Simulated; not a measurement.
# Cost against accuracy in the optics of PbO2 (Plattnerite)

How far do the settings move the optical read-outs of PbO2 (Plattnerite)?

Calculated with an electronic-structure code; DFT, PBE, plane-wave PAW, default files, scalar-relativistic, independent-particle optical response without local fields.

This is a report of a sequence of runs, with most program output left out.

## 1. The structure

The structure is tetragonal, space group P4_2/mnm (No. 136). Conventional cell: a = 4.958 Å, b = 4.958 Å, c = 3.388 Å, α = 90.00°, β = 90.00°, γ = 90.00°. Nearest to Pb lie 6 O at 2.15 to 2.17 Å. Nearest to O lie 3 Pb at 2.15 to 2.17 Å. Farther neighbours and most contacts between anions are not listed.

## 2. Spectrum

The spectrum is a sum over vertical transitions between filled and empty bands at the fixed density, so many empty bands are needed.

input.yaml reads:

```yaml
crystal:
  lattice:
    - [4.9577, 0.0, 0.0]
    - [0.0, 4.9577, 0.0]
    - [0.0, 0.0, 3.3879]
  atoms:
    - { symbol: Pb, position: [0.5, 0.5, 0.5] }
    - { symbol: Pb, position: [0.0, 0.0, 0.0] }
    - { symbol: O, position: [0.8072, 0.1928, 0.5] }
    - { symbol: O, position: [0.6928, 0.6928, 0.0] }
    - { symbol: O, position: [0.1928, 0.8072, 0.5] }
    - { symbol: O, position: [0.3072, 0.3072, 0.0] }
kpoints:
  mp_grid: { grid: [5, 5, 7] }
scf:
  occupations: { method: fermi_dirac, width: 0.05 }
hamiltonian:
  xc: pbe
  pseudopotentials: { kind: paw }
output:
  optics:
    e_range: [0, 20]
    de: 0.05
    sigma: 0.1
    drude_damping: 0.05
    nscf_kmesh: { grid: [4, 4, 6] }
    bands: { spectra_wanted_up_to: 20 }
```

Command:

```bash
$ dft run input.yaml --threads 4 --pin off --max-ram 8192MiB --backend cpu --events-out ev --progress --plain --runs-dir out
```

It took 38 s on 4 threads of Arm Neoverse V1, shared host; peak memory 1.1 GiB.

Read-outs, printed or worked out from the files:

- main peak of the optical conductivity above 1 eV, first axis: 13.75 eV
- Drude plasma energy, first axis: 0.9563 eV
- bands summed: 71
- spectra valid up to: 32.46 eV
- program's estimate of the k-sum error in Im epsilon: 0.12 %
- electrons in the f-sum: 39.15

The Im ε has structure finer than the step of the table below, so its rows give means over 0.5 eV, whole bins alone (the curve runs from 0.3 to 20 eV). Peaks (eV: height): E ∥ x or y 0.90: 3.82, 4.20: 7.78, 7.75: 4.19, 12.95: 3.19; E ∥ z 5.55: 5.20, 7.35: 10.9, 12.15: 3.34.

The Im ε by photon energy; means over each step:

| photon energy (eV) | E ∥ x or y | E ∥ z |
| --- | --- | --- |
| 1.0 | 3.67 | 1.69 |
| 1.5 | 3.19 | 3.06 |
| 2.0 | 2.77 | 3.48 |
| 2.5 | 2.47 | 3.61 |
| 3.0 | 2.39 | 3.67 |
| 3.5 | 3.57 | 4.03 |
| 4.0 | 6.42 | 4.99 |
| 4.5 | 6.65 | 4.89 |
| 5.0 | 3.80 | 4.86 |
| 5.5 | 2.76 | 4.93 |
| 6.0 | 2.72 | 3.77 |
| 6.5 | 2.54 | 4.09 |
| 7.0 | 3.08 | 7.55 |
| 7.5 | 3.19 | 9.50 |
| 8.0 | 3.49 | 5.61 |
| 8.5 | 3.60 | 4.36 |
| 9.0 | 2.65 | 3.02 |
| 9.5 | 2.01 | 2.12 |
| 10.0 | 2.17 | 1.55 |
| 10.5 | 2.16 | 1.58 |
| 11.0 | 2.04 | 1.91 |
| 11.5 | 1.79 | 2.30 |
| 12.0 | 1.85 | 2.85 |
| 12.5 | 2.34 | 2.38 |
| 13.0 | 3.02 | 1.69 |
| 13.5 | 2.95 | 1.49 |
| 14.0 | 2.73 | 1.86 |
| 14.5 | 2.26 | 1.73 |
| 15.0 | 2.04 | 1.67 |
| 15.5 | 1.89 | 1.80 |
| 16.0 | 1.87 | 1.73 |
| 16.5 | 1.64 | 1.61 |
| 17.0 | 1.29 | 1.23 |
| 17.5 | 1.07 | 1.13 |
| 18.0 | 1.04 | 1.00 |
| 18.5 | 1.01 | 0.918 |
| 19.0 | 0.889 | 0.785 |
| 19.5 | 0.829 | 0.550 |

## 3. Functional LDA

The cell stays as it is, so only the potential changes with the functional.

This step: DFT, LDA, plane-wave PAW, default files, scalar-relativistic, independent-particle optical response without local fields.

Changes to input.yaml since step 2:

```diff
@@ -17,3 +17,3 @@
 hamiltonian:
-  xc: pbe
+  xc: lda
   pseudopotentials: { kind: paw }
```

Wall time 41 s (4 threads); peak memory 1 GiB.

This step gave:

```
main peak of the optical conductivity above 1 eV, first axis : 13.43 eV
Drude plasma energy, first axis                              : 0.9908 eV
bands summed                                                 : 72
spectra valid up to                                          : 32.37 eV
electrons in the f-sum                                       : 39.65
```

The Im ε, E ∥ x or y has structure finer than the step of the table below, so its rows give means over 0.5 eV, whole bins alone (the curve runs from 0.3 to 20 eV). Peaks (eV: height): base run 0.90: 3.82, 4.20: 7.78, 7.75: 4.19, 12.95: 3.19; functional LDA 0.90: 3.88, 4.15: 7.92, 7.65: 4.89, 12.65: 3.22.

The runs together, line E ∥ x or y. Table of Im ε, E ∥ x or y by photon energy; means over each step:

| photon energy (eV) | base run | functional LDA |
| --- | --- | --- |
| 1.0 | 3.67 | 3.73 |
| 1.5 | 3.19 | 3.25 |
| 2.0 | 2.77 | 2.85 |
| 2.5 | 2.47 | 2.53 |
| 3.0 | 2.39 | 2.47 |
| 3.5 | 3.57 | 4.11 |
| 4.0 | 6.42 | 6.97 |
| 4.5 | 6.65 | 6.36 |
| 5.0 | 3.80 | 3.44 |
| 5.5 | 2.76 | 2.76 |
| 6.0 | 2.72 | 2.87 |
| 6.5 | 2.54 | 2.73 |
| 7.0 | 3.08 | 3.25 |
| 7.5 | 3.19 | 3.93 |
| 8.0 | 3.49 | 3.66 |
| 8.5 | 3.60 | 3.62 |
| 9.0 | 2.65 | 2.35 |
| 9.5 | 2.01 | 2.13 |
| 10.0 | 2.17 | 2.34 |
| 10.5 | 2.16 | 2.12 |
| 11.0 | 2.04 | 1.96 |
| 11.5 | 1.79 | 1.91 |
| 12.0 | 1.85 | 2.21 |
| 12.5 | 2.34 | 3.02 |
| 13.0 | 3.02 | 2.98 |
| 13.5 | 2.95 | 2.99 |
| 14.0 | 2.73 | 2.46 |
| 14.5 | 2.26 | 2.13 |
| 15.0 | 2.04 | 2.06 |
| 15.5 | 1.89 | 1.78 |
| 16.0 | 1.87 | 1.87 |
| 16.5 | 1.64 | 1.50 |
| 17.0 | 1.29 | 1.17 |
| 17.5 | 1.07 | 1.07 |
| 18.0 | 1.04 | 1.06 |
| 18.5 | 1.01 | 0.971 |
| 19.0 | 0.889 | 0.877 |
| 19.5 | 0.829 | 0.766 |

The conductivity's main peak above 1 eV goes from 13.8 to 13.4 eV and the Drude plasma energy along the first axis goes from 0.956 to 0.991 eV, at about the same cost.

## 4. Functional r2SCAN

r2SCAN is a meta-GGA; through the kinetic-energy density it tends to open gaps somewhat over a GGA.

This step: DFT, r2SCAN, plane-wave PAW, default files, scalar-relativistic, independent-particle optical response without local fields.

Changes to input.yaml since step 3:

```diff
@@ -17,3 +17,3 @@
 hamiltonian:
-  xc: lda
+  xc: r2scan
   pseudopotentials: { kind: paw }
```

Run time: 52 s. Hardware: 4 threads; peak memory 1.3 GiB; 3.4 min of CPU time.

Read-outs, printed or worked out from the files:

```
main peak of the optical conductivity above 1 eV, first axis : 14.47 eV
Drude plasma energy, first axis                              : 0.8170 eV
bands summed                                                 : 71
spectra valid up to                                          : 33.77 eV
program's estimate of the k-sum error in Im epsilon          : 0.13 %
electrons in the f-sum                                       : 40.41
```

The Im ε, E ∥ x or y has structure finer than the step of the table below, so its rows give means over 0.5 eV, whole bins alone (the curve runs from 0.3 to 20 eV). Peaks (eV: height): base run 0.90: 3.82, 4.20: 7.78, 7.75: 4.19, 12.95: 3.19; functional r2SCAN 0.95: 3.32, 4.65: 7.20, 9.30: 3.42, 14.45: 3.13.

The runs together, line E ∥ x or y. Im ε, E ∥ x or y against photon energy; means over each step:

| photon energy (eV) | base run | functional r2SCAN |
| --- | --- | --- |
| 1.0 | 3.67 | 3.15 |
| 1.5 | 3.19 | 2.80 |
| 2.0 | 2.77 | 2.41 |
| 2.5 | 2.47 | 2.17 |
| 3.0 | 2.39 | 2.05 |
| 3.5 | 3.57 | 2.25 |
| 4.0 | 6.42 | 3.51 |
| 4.5 | 6.65 | 6.25 |
| 5.0 | 3.80 | 5.68 |
| 5.5 | 2.76 | 3.19 |
| 6.0 | 2.72 | 2.59 |
| 6.5 | 2.54 | 2.40 |
| 7.0 | 3.08 | 2.21 |
| 7.5 | 3.19 | 2.73 |
| 8.0 | 3.49 | 2.77 |
| 8.5 | 3.60 | 2.89 |
| 9.0 | 2.65 | 3.09 |
| 9.5 | 2.01 | 2.93 |
| 10.0 | 2.17 | 1.99 |
| 10.5 | 2.16 | 1.87 |
| 11.0 | 2.04 | 2.01 |
| 11.5 | 1.79 | 1.93 |
| 12.0 | 1.85 | 1.83 |
| 12.5 | 2.34 | 1.72 |
| 13.0 | 3.02 | 2.02 |
| 13.5 | 2.95 | 2.87 |
| 14.0 | 2.73 | 2.80 |
| 14.5 | 2.26 | 2.99 |
| 15.0 | 2.04 | 2.36 |
| 15.5 | 1.89 | 2.03 |
| 16.0 | 1.87 | 1.90 |
| 16.5 | 1.64 | 1.76 |
| 17.0 | 1.29 | 1.74 |
| 17.5 | 1.07 | 1.40 |
| 18.0 | 1.04 | 1.13 |
| 18.5 | 1.01 | 0.960 |
| 19.0 | 0.889 | 0.972 |
| 19.5 | 0.829 | 0.904 |

The conductivity's main peak above 1 eV goes from 13.8 to 14.5 eV and the Drude plasma energy along the first axis goes from 0.956 to 0.817 eV, at 1.4 times the base run's time.

## 5. Spin-orbit coupling

Spin-orbit coupling splits p, d and f bands, most on heavy atoms, and doubles the states to solve for.

This step: DFT, PBE, plane-wave PAW, default files, with spin-orbit coupling, independent-particle optical response without local fields.

Changes to input.yaml since step 4:

```diff
@@ -17,4 +17,7 @@
 hamiltonian:
-  xc: r2scan
-  pseudopotentials: { kind: paw }
+  xc: pbe
+  pseudopotentials: { kind: paw_fr }
+magnetization:
+  noncollinear: true
+  spin_orbit: true
 output:
```

Wall time 11 min (4 threads); peak memory 2 GiB.

Numbers from this step:

| Property | Result |
| --- | --- |
| main peak of the optical conductivity above 1 eV, first axis | 13.10 eV |
| Drude plasma energy, first axis | 0.9293 eV |
| bands summed | 141 |
| spectra valid up to | 32.52 eV |
| electrons in the f-sum | 38.89 |

The Im ε, E ∥ x or y has structure finer than the step of the table below, so its rows give means over 0.5 eV, whole bins alone (the curve runs from 0.3 to 20 eV). Peaks (eV: height): base run 0.90: 3.82, 4.20: 7.78, 7.75: 4.19, 12.95: 3.19; spin-orbit coupling 0.90: 3.91, 4.20: 7.80, 7.50: 4.91, 13.10: 3.44.

The runs together, line E ∥ x or y. Table of Im ε, E ∥ x or y by photon energy; means over each step:

| photon energy (eV) | base run | spin-orbit coupling |
| --- | --- | --- |
| 1.0 | 3.67 | 3.74 |
| 1.5 | 3.19 | 3.22 |
| 2.0 | 2.77 | 2.80 |
| 2.5 | 2.47 | 2.50 |
| 3.0 | 2.39 | 2.44 |
| 3.5 | 3.57 | 3.60 |
| 4.0 | 6.42 | 6.53 |
| 4.5 | 6.65 | 6.60 |
| 5.0 | 3.80 | 3.78 |
| 5.5 | 2.76 | 2.81 |
| 6.0 | 2.72 | 2.69 |
| 6.5 | 2.54 | 2.81 |
| 7.0 | 3.08 | 3.70 |
| 7.5 | 3.19 | 4.81 |
| 8.0 | 3.49 | 3.40 |
| 8.5 | 3.60 | 2.19 |
| 9.0 | 2.65 | 2.30 |
| 9.5 | 2.01 | 2.01 |
| 10.0 | 2.17 | 2.49 |
| 10.5 | 2.16 | 2.42 |
| 11.0 | 2.04 | 1.52 |
| 11.5 | 1.79 | 1.47 |
| 12.0 | 1.85 | 1.97 |
| 12.5 | 2.34 | 2.02 |
| 13.0 | 3.02 | 3.15 |
| 13.5 | 2.95 | 2.97 |
| 14.0 | 2.73 | 2.64 |
| 14.5 | 2.26 | 2.03 |
| 15.0 | 2.04 | 2.02 |
| 15.5 | 1.89 | 1.96 |
| 16.0 | 1.87 | 1.69 |
| 16.5 | 1.64 | 1.60 |
| 17.0 | 1.29 | 1.41 |
| 17.5 | 1.07 | 1.06 |
| 18.0 | 1.04 | 1.06 |
| 18.5 | 1.01 | 0.989 |
| 19.0 | 0.889 | 0.891 |
| 19.5 | 0.829 | 0.877 |

The conductivity's main peak above 1 eV, at 13.8 eV before, now lies at 13.1 eV and the Drude plasma energy along the first axis goes from 0.956 to 0.929 eV, at 17 times the base run's time.

## 6. The ladder

Times are for 4 threads of Arm Neoverse V1, shared host. Results by setting:

| no. | run | Drude plasma energy, first axis (eV) | main peak of the optical conductivity above 1 eV, first axis (eV) | time | memory (GiB) |
| --- | --- | --- | --- | --- | --- |
| 1 | spectrum | 0.9563 | 13.75 | 38 s | 1.1 |
| 2 | functional LDA | 0.9908 | 13.43 | 41 s | 1.0 |
| 3 | functional r2SCAN | 0.8170 | 14.47 | 52 s | 1.3 |
| 4 | spin-orbit coupling | 0.9293 | 13.10 | 11 min | 2.0 |

## 7. Outcome

| Item | Value |
| --- | --- |
| main peak of the optical conductivity above 1 eV, first axis | 13.8 eV |
| Drude plasma energy, first axis | 0.956 eV |

The Drude plasma energy along the first axis moves most in “functional r2SCAN” (-15 %), “functional LDA” (+4 %) and “spin-orbit coupling” (-3 %). Along x the bare Drude plasma energy is 1.0 eV; Re ε first rises through zero at 0.37 eV, far lower, because interband transitions screen the carriers. Across the runs of step 6 the Drude plasma energy, first axis runs from 0.817 eV (functional r2SCAN) to 0.991 eV (functional LDA), while the wall time spans a factor of 17. In the base run ε includes the program's bounded estimate of what the bands above those summed add. The carriers' damping of 0.05 eV is typed, not computed; at 0.8 eV the carriers give 2 % of Im ε along the first axis; the rest comes from the sum over bands, which at low energy also holds close bands and the noise of the mesh. Spin-orbit coupling is left out of the base run although heavy atoms are present. The gap is so small that the smearing puts carriers across it; at a true gap they would be absent, and excitons are missing too. The Fermi-Dirac width of 0.05 eV acts as an electron temperature of 580 K in the carriers' term.

[Logs are printed without paths, hosts, clocks, repeated set-up lines and the standing remarks that a program may print on its own settings, such as how far it seeks lower states.]

[Hosts, paths, dates, database ids (printed as entryN), source tags and the programs' standing remarks are cut or masked in the printed files.]
